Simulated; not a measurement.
# Lattice dynamics of CsH (Pm-3m), part 3 of 3

Wanted: phonon frequencies of CsH (Pm-3m) and what follows from them.

DFT LDA, scalar-relativistic, plane waves, PAW.

So far. Step 4 (Relaxing to small forces for the phonons): The forces vanish by symmetry and the pressure is -0.005 GPa, within the tolerances set. The cell now holds 24.09 Å³/atom. Step 5 (Zone-centre response): Before it was imposed, the acoustic sum rule was missed by 2.4e-5 eV/Å² and the charge sum rule by 5.2e-5 e. Small misses are needed for a sound result but don't prove that mesh and cutoff are converged. The lowest optical mode is real, 416 cm⁻¹. The relaxed cell has a = 3.639 Å (conventional setting).

## (6) Response at finite wavevector

Stability and thermal properties need the whole zone. Linear response on a 4×4×4 q mesh gives force constants as far as a supercell of that size would, and the tensors from the zone-centre run are typed in so that the long-range dipole term is interpolated apart.

File input.yaml:

```yaml
crystal:
  lattice:
    - [3.6386772484, 0.0, 0.0]
    - [0.0, 3.6386772484, 0.0]
    - [0.0, 0.0, 3.6386772484]
  atoms:
    - { symbol: Cs, position: [0.0, 0.0, 0.0] }
    - { symbol: H, position: [0.5, 0.5, 0.5] }
kpoints:
  mp_grid: { grid: [8, 8, 8] }
hamiltonian:
  xc: lda
scf:
  occupations: { method: fixed }
output:
  eigenvalues: true
phonons:
  method: dfpt
  qmesh: [4, 4, 4]
  temperatures: { t_max: 1000, t_step: 50 }
  qpath:
    path:
      - [[0.0, 0.0, 0.0], [0.0, 0.5, 0.0], [0.5, 0.5, 0.0], [0.0, 0.0, 0.0], [0.5, 0.5, 0.5], [0.0, 0.5, 0.0]]
      - [[0.5, 0.5, 0.5], [0.5, 0.5, 0.0]]
    npoints: 10
  non_analytic_term:
    high_frequency_dielectric_tensor: [[4.2018, 0.0, 0.0], [0.0, 4.2018, 0.0], [0.0, 0.0, 4.2018]]
    born_effective_charges:
      - { species: Cs, tensor: [[1.1649, 0.0, 0.0], [0.0, 1.1649, 0.0], [0.0, 0.0, 1.1649]] }
      - { species: H, tensor: [[-1.1649, 0.0, 0.0], [0.0, -1.1649, 0.0], [0.0, 0.0, -1.1649]] }
    source: "zone-centre run at this cell"
```

Launch:

```
$ dft run input.yaml --threads 4 --pin off --max-ram 7168MiB --backend cpu --events-out ev --progress --plain --runs-dir out
```

Numbers of over 12 decimals in the logs are rounded to 6 here.

Log:

```text
[...]
Crystal: 2 atoms, lattice volume = 48.176 Å³
Basis set: ecut = 420 eV, 925 PW (Γ), exchange–correlation on 50×50×50 points (8 copies of the dense FFT grid, shifted against one another)
Bands: 9, of which v1, the nominal top of the filled ones, is band 5 counted from 1 (4 counted from 0)
Symmetry: 48 space group operations
k-points: 35 of 512
[...]
SCF iter   1: F=—  HF=-5520.975967 eV  |F-HF|=—  |Δ(HF+E_count)|=         —  Δρ=9.05e-3  dr2=4.70e-2  ethr=1.77e-3  ⟨swp⟩=5.1  Hψ=2065  notcnv=0  defer=62
[...]
SCF iter   7: F=-5520.958441 eV  HF=-5520.958441 eV  |F-HF|=9.09e-13  |Δ(HF+E_count)|=  1.90e-10  Δρ=7.54e-8  dr2=1.62e-12  ethr=1.00e-12  ⟨swp⟩=8.2  Hψ=2249  notcnv=0
SCF 1 converged in 7 iterations: F = -5520.958441 eV  dr2 = 1.62e-12
[...]
NSCF: frozen V_eff on 35 k-points
[...]
DFPT response loops at q = (0, 0, 0) (fractional): preconditioner auto → none (the input reference at scf.mixing.eps_inf says where Resta's filter doesn't serve); β = 0.50; Broyden in place of MSR1
[...]
SCF converged after 7 iterations
Free energy (F): -5520.958441 eV
[...]
Internal energy: -5520.958441 eV  (E = F + TS)
E sigma→0 (E₀):  -5520.958441 eV
Fermi energy:    5.324752 eV
[...]
--- Band table (eV; the first three rows and the last of 35) ---
[...]
--- Phonons (Γ-DFPT): 2 representative perturbations + reference (Σ response iterations 7) ---
  ASR residual: 1.672e-5 → 0.000e0 eV/Å²; symmetrization residual: 2.181e-7 eV/Å²
  ASR residual per site (eV/Å²): 1.67e-5 5.82e-6
  Γ frequencies (cm⁻¹): 0.00 0.00 0.00 416.03 416.03 416.03
--- Phonons (arbitrary-q DFPT): 10 irreducible q on the 4×4×4 mesh ---
  q = [0.0000, 0.0000, 0.0000] (star 1, of the zone-centre solve; hermiticity 6.85e-7, symmetrization 5.96e-13): 0.00 0.00 0.00 416.03 416.03 416.03
  q = [0.0000, 0.0000, 0.2500] (star 6, 4 solved perturbations in 640 linear systems a pass and spin channel, the states on 200 of 512 k-point pairs; hermiticity 6.21e-8, symmetrization 2.26e-14): 26.11 26.11 68.66 460.50 460.50 716.74
[...]
q = [0.0000, 0.2500, -0.5000] (star 12, 6 solved perturbations on 200 of 512 k-point pairs; hermiticity 5.59e-8, symmetrization 8.93e-15): 30.17 66.17 91.86 455.42 494.14 617.55
[...]
sum rule: each row above includes the acoustic sum rule's correction from the zone centre's row sums; it moved no ω² by more than (1.25 cm⁻¹)²
  mesh force constants: q→R imaginary residual 2.03e-19; ASR residual 1.672e-5 → 0.000e0 eV/Å²; symmetrization residual 1.332e-15 eV/Å²
  interpolated dispersion: 63 rows × 6 modes
  density of states and harmonic sums: on the 20×20×20 q-mesh, interpolated from the force constants of a 4×4×4 supercell (with the dipole–dipole term of supplied tensors)
  largest difference from the sums on the solved wave vectors: F 9.79e-3 eV, S 1.39e-5 and C_V 3.99e-6 eV/K
  zero-point energy: 0.109547 eV/cell   skipped modes (ω ≤ 0): 3   left out of the sums: 6.25e-5 of the cell's modes: C_V's classical limit lies that fraction below 3 k_B per atom; for a crystal, a wire or a layer, F and S can be off by more, and a phonons.interpolated_qmesh denser along its periods is the remedy for the sampling
```

Elapsed: 61 s, on 4 threads of Arm Neoverse V1, shared host; peak memory 0.62 GiB; 3.9 min of CPU time.

Numbers from this step:

| Quantity | Value |
| --- | --- |
| sum-rule residual before enforcement | 1.67e-5 eV/Å² |
| lowest frequency on the path | 0 cm⁻¹ |
| highest frequency on the path or at a solved wavevector | 722.3 cm⁻¹ |
| mean frequency | 294.5 cm⁻¹ |
| Debye temperature (second moment) | 704 K |
| logarithmic mean frequency | 173.9 cm⁻¹ |
| lowest mode on the q mesh (acoustic modes at Γ apart) | 26.11 cm⁻¹ |
| zero-point energy per atom | 54.77 meV |
| heat capacity at 300 K | 19.90 J/(mol atoms K) |
| vibrational entropy at 300 K | 32.41 J/(mol atoms K) |
| edges of the widest gap between branches, on path and mesh | 96.5, 404.1 cm⁻¹ |

Frequencies (cm⁻¹) solved at each irreducible wavevector; negative means imaginary. Frequencies by wavevector, by row:

```
q in reciprocal lattice units  star  mode 1  mode 2  mode 3  mode 4  mode 5  mode 6
                        0 0 0     1       0       0       0     416     416     416
                     0 0 0.25     6    26.1    26.1    68.7   460.5   460.5   716.7
                     0 0 -0.5     3    31.9    31.9    96.5   497.4   497.4   722.3
                  0 0.25 0.25    12    28.7    63.3      73   458.9   464.1   654.5
                  0 0.25 -0.5    12    30.2    66.2    91.9   455.4   494.1   617.5
                  0 -0.5 -0.5     3      28    86.4    86.4   404.1   493.1   493.1
               0.25 0.25 0.25     8    63.1    63.1    71.9   499.8   499.8     585
               0.25 0.25 -0.5    12    61.8    65.7    87.9   463.5   532.6   575.6
               0.25 -0.5 -0.5     6    61.2    83.3    83.3   510.9   535.6   535.6
               -0.5 -0.5 -0.5     1    79.9    79.9    79.9   572.5   572.5   572.5
```

Interpolated from a 4×4×4 q mesh, with the LO-TO term (at Γ the limit along the path; where Γ stands inside the path, tables give the limit on arrival). Phonon branches along the path, in cm⁻¹:

```
    point  branch 1  branch 2  branch 3  branch 4  branch 5  branch 6
        Γ         0         0         0       416       416       709
  halfway        26        26        69       460       460       717
        X        32        32        96       497       497       722
  halfway        30        66        92       455       494       618
        M        28        86        86       404       493       493
  halfway        29        63        73       459       464       654
        Γ         0         0         0       416       416       709
  halfway        63        63        72       500       500       585
        R        80        80        80       572       572       572
  halfway        62        66        88       464       533       576
        X        32        32        96       497       497       722
jump to R        80        80        80       572       572       572
  halfway        61        83        83       511       536       536
        M        28        86        86       404       493       493
```

The phonon branches as a text plot (rows in cm⁻¹):

```
    707 |*********             ******                   **
    677 |         *           *      **                *
    647 |          *         *         *              *
    617 |                  **                        *
    587 |           *     *             *     **    *
    557 |            *                     ***  ****      ***
    527 |             *  *               ****     * **      **
    497 |     *************             *          *  ****   ****
    466 |   **    **       ****      ***            ****      *
    436 | **        **   **    **  **                          *
    406 |*            ***        **                             *
    376 |
    346 |
    316 |
    286 |
    256 |
    226 |
    196 |
    166 |
    135 |
    105 |      ******                                *****
     75 |   ***     ***********        **************     *******
     45 | **  ******          ***   ****             *****    ***
     15 |*****      ****************
         Γ      X      M          Γ            R        X|R     M
```

Tetrahedra on a 20×20×20 mesh, mean over bins of 10 cm-1. Interpolated from a 4×4×4 q mesh. Table of phonon density of states by wavenumber; read off at these points:

wavenumber (cm⁻¹), phonon density of states (1/cm⁻¹/cell) and a bar:
```
        5     0.0002 
       25     0.0140 ######
       35     0.0497 #####################
       55     0.0323 ##############
       75     0.0490 #####################
       85     0.0703 ##############################
      105     0.0000 
      125     0.0000 
      155     0.0000 
      175     0.0000 
      205     0.0000 
      225     0.0000 
      255     0.0000 
      275     0.0000 
      305     0.0000 
      325     0.0000 
      355     0.0000 
      375     0.0000 
      405     0.0002 
      425     0.0036 ##
      455     0.0213 #########
      465     0.0332 ##############
      475     0.0225 ##########
      495     0.0290 ############
      505     0.0167 #######
      525     0.0098 ####
      555     0.0155 #######
      575     0.0050 ##
      605     0.0041 ##
      625     0.0041 ##
      655     0.0042 ##
      675     0.0044 ##
      705     0.0070 ###
      725     0.0001
```

The partial phonon density of states has structure finer than the step of the table below, so its rows give means over 25 cm⁻¹, whole bins alone (the curve runs from -10 to 754 cm⁻¹). Peaks (cm⁻¹: height): Cs 33.2: 0.0401, 81.3: 0.0625; H 465.6: 0.0295, 494.4: 0.0258, 556.9: 0.0150, 705.8: 0.00625.

Phonopy on the run's constants, 15x15x15 mesh, Gaussian sigma 5.5 cm-1. Interpolated from a 4×4×4 q mesh. Table of partial phonon density of states by wavenumber; means over each step; values in 1/cm⁻¹/cell:

```
wavenumber (cm⁻¹)      Cs        H
               25  0.0214   3.0e-5
               50  0.0343   3.3e-5
               75  0.0493   2.8e-5
              100  0.0146   3.0e-6
              125  4.3e-6        0
              150       0        0
              175       0        0
              200       0        0
              225       0        0
              250       0        0
              275       0        0
              300       0        0
              325       0        0
              350       0        0
              375       0        0
              400       0   3.1e-4
              425  8.2e-6  0.00398
              450  2.5e-5   0.0171
              475  1.8e-5   0.0250
              500  3.7e-6   0.0209
              525       0   0.0106
              550       0   0.0121
              575       0  0.00624
              600       0  0.00458
              625  7.6e-7  0.00359
              650  7.9e-6  0.00454
              675  1.0e-5  0.00424
              700  1.5e-5  0.00528
              725  2.7e-6  0.00137
```

Second derivatives of the energy by pair, one row for each kind of neighbour of each atom listed. Each entry sums the pair over the periodic images of the supercell that the q mesh stands for, and in a polar crystal it holds the long-range dipole part too. Force constants by pair, by row:

```
atom  neighbour  distance (Å)  third of the trace (eV/Å²)  along the pair's line (eV/Å²)
 Cs1     itself             0                        2.22                              –
 Cs1          H         3.151                     -0.1217                        -0.0981
 Cs1         Cs         3.639                     -0.1811                        -0.8136
 Cs1         Cs         5.146                     -0.0154                        -0.1084
 Cs1          H         6.034                       0.006                         0.0515
 Cs1         Cs         6.302                     -0.0051                        -0.0457
 Cs1         Cs         7.277                     -0.0249                        -0.0839
  H2     itself             0                       1.043                              –
  H2         Cs         3.151                     -0.1217                        -0.0981
  H2          H         3.639                      0.0076                         -0.115
  H2          H         5.146                     8.00e-4                         -0.052
  H2         Cs         6.034                       0.006                         0.0515
  H2          H         6.302                     -0.0303                        -0.0955
  H2          H         7.277                     -0.0017                        -0.0375
```

Harmonic thermodynamic functions per atom, from the density of states. Interpolated from a 4×4×4 q mesh. Thermodynamic functions, by row:

```
T (K)  F_vib (meV/atom)  S (J/mol-atom/K)  C_V (J/mol-atom/K)
    0             54.77                 0                   0
   50             53.22             7.762               9.501
  100              47.1             15.28               12.06
  200             25.93                25               16.59
  300             -3.97             32.41                19.9
  400            -40.78             38.42               21.72
  500            -83.24             43.38               22.75
  600            -130.4             47.59               23.36
  700            -181.7             51.22               23.76
  800            -236.5             54.41               24.02
  900            -294.4             57.25               24.21
 1000            -355.1             59.81               24.34
```

Harmonic mean-square displacement, third of the trace. Interpolated from a 4×4×4 q mesh. Mean square displacements, by row:

```
T (K)  Cs1 U_eq (Å²)  H2 U_eq (Å²)
    0        0.00238       0.03264
  100        0.00797       0.03401
  300        0.02312       0.04347
  600        0.04609       0.06921
```

Symmetry leaves 10 wavevectors to solve. The lowest mode among them, the acoustic zeros apart, lies at q = (0, 0, 0.25) and is real, 26.1 cm⁻¹.

## (7) Isotope substitution

An isotope changes the mass and not the force constants, so no new electronic calculation is needed; the shifts show which modes move this element.

The same force constants with the mass of H changed from 1.008 to 2.014 u (phonopy, no LO-TO term). Both lists are sorted by frequency; levels can cross, so a row need not hold one and the same mode. Modes under 3 cm⁻¹ are left out. Isotope shifts, by row:

```
          q  rank  natural mass (cm⁻¹)  changed mass (cm⁻¹)
      0 0 0     4                  416                295.4
      0 0 0     5                  416                295.4
      0 0 0     6                  416                295.4
   0 0 0.25     1                26.11                26.08
   0 0 0.25     2                26.11                26.08
   0 0 0.25     3                68.66                68.53
   0 0 0.25     4                460.5                326.2
   0 0 0.25     5                460.5                326.2
   0 0 0.25     6                716.7                  508
   0 0 -0.5     1                31.91                31.91
   0 0 -0.5     2                31.91                31.91
   0 0 -0.5     3                96.52                96.52
   0 0 -0.5     4                497.4                351.9
   0 0 -0.5     5                497.4                351.9
   0 0 -0.5     6                722.3                  511
0 0.25 0.25     1                28.68                28.66
0 0.25 0.25     2                63.32                63.27
0 0.25 0.25     3                73.01                72.93
0 0.25 0.25     4                458.9                324.9
0 0.25 0.25     5                464.1                328.6
0 0.25 0.25     6                654.5                463.5
```

A mode of this element alone would shift by -29.26 %. The highest zone-centre frequency without the field goes from 416.0 to 295.4 cm⁻¹ (-29.0 %). The product of the frequency ratios over all optical modes at Γ is 0.358; the product rule, (m/m′)^(3k/2) (M′/M)^(3/2) with k = 1 such atoms and M the mass of the cell, gives 0.358.

## (8) Outcome

```json
{
 "space group after relaxation (within 0.01 Å)": "Pm-3m",
 "volume per atom": "24.1 Å³",
 "gap on the k-mesh": "2.42 eV",
 "highest optical mode at the zone centre (no LO-TO term)": "416 cm⁻¹",
 "top of the zone-centre spectrum with the field": "709 cm⁻¹",
 "lowest optical zone-centre mode": "416 cm⁻¹",
 "mean high-frequency dielectric constant": "4.20",
 "mean static dielectric constant": "12.2",
 "largest Born charge (third of the trace)": "1.16 e",
 "lowest mode on the q mesh (acoustic modes at Γ apart)": "26.1 cm⁻¹",
 "highest frequency on the path or at a solved wavevector": "722 cm⁻¹",
 "zero-point energy per atom": "54.8 meV",
 "heat capacity at 300 K": "19.9 J/(mol atoms K)",
 "vibrational entropy at 300 K": "32.4 J/(mol atoms K)",
 "Debye temperature (second moment)": "704 K",
 "imaginary modes on the 4×4×4 q mesh": "none"
}
```

In words: The structure is a minimum as far as tested: no mode is imaginary at the 10 irreducible wavevectors of the 4×4×4 mesh, and the softest away from the acoustic zeros lies at 26 cm⁻¹. Without the field, the optical modes at Γ form one degenerate level at 416 cm⁻¹. The highest mode in this list at Γ, 416.0 cm⁻¹, is mostly motion of H (99 % of the kinetic energy). With the macroscopic field of the longitudinal modes the top of the zone-centre spectrum lies at 709 cm⁻¹, against 416 cm⁻¹ without it. Lattice motion raises the mean dielectric constant from 4.202 to 12.21. The strongest infrared line is at 416 cm⁻¹. No mode is Raman active to first order. On the path and the mesh, the widest gap between branches runs from 96 to 404 cm⁻¹. With the field response the log warns that the k mesh is coarse for the force constants too, so the frequencies may not be converged. Spin-orbit coupling is left out, which can matter for the heavy elements here. These are harmonic frequencies at zero temperature: anharmonic shifts, linewidths and thermal expansion are left out.

[Logs are printed without paths, hosts, clocks, repeated set-up lines and the standing remarks that a program may print on its own settings, such as how far it seeks lower states.]

[Hosts, paths, dates, database ids (printed as entryN), source tags and the programs' standing remarks are cut or masked in the printed files.]
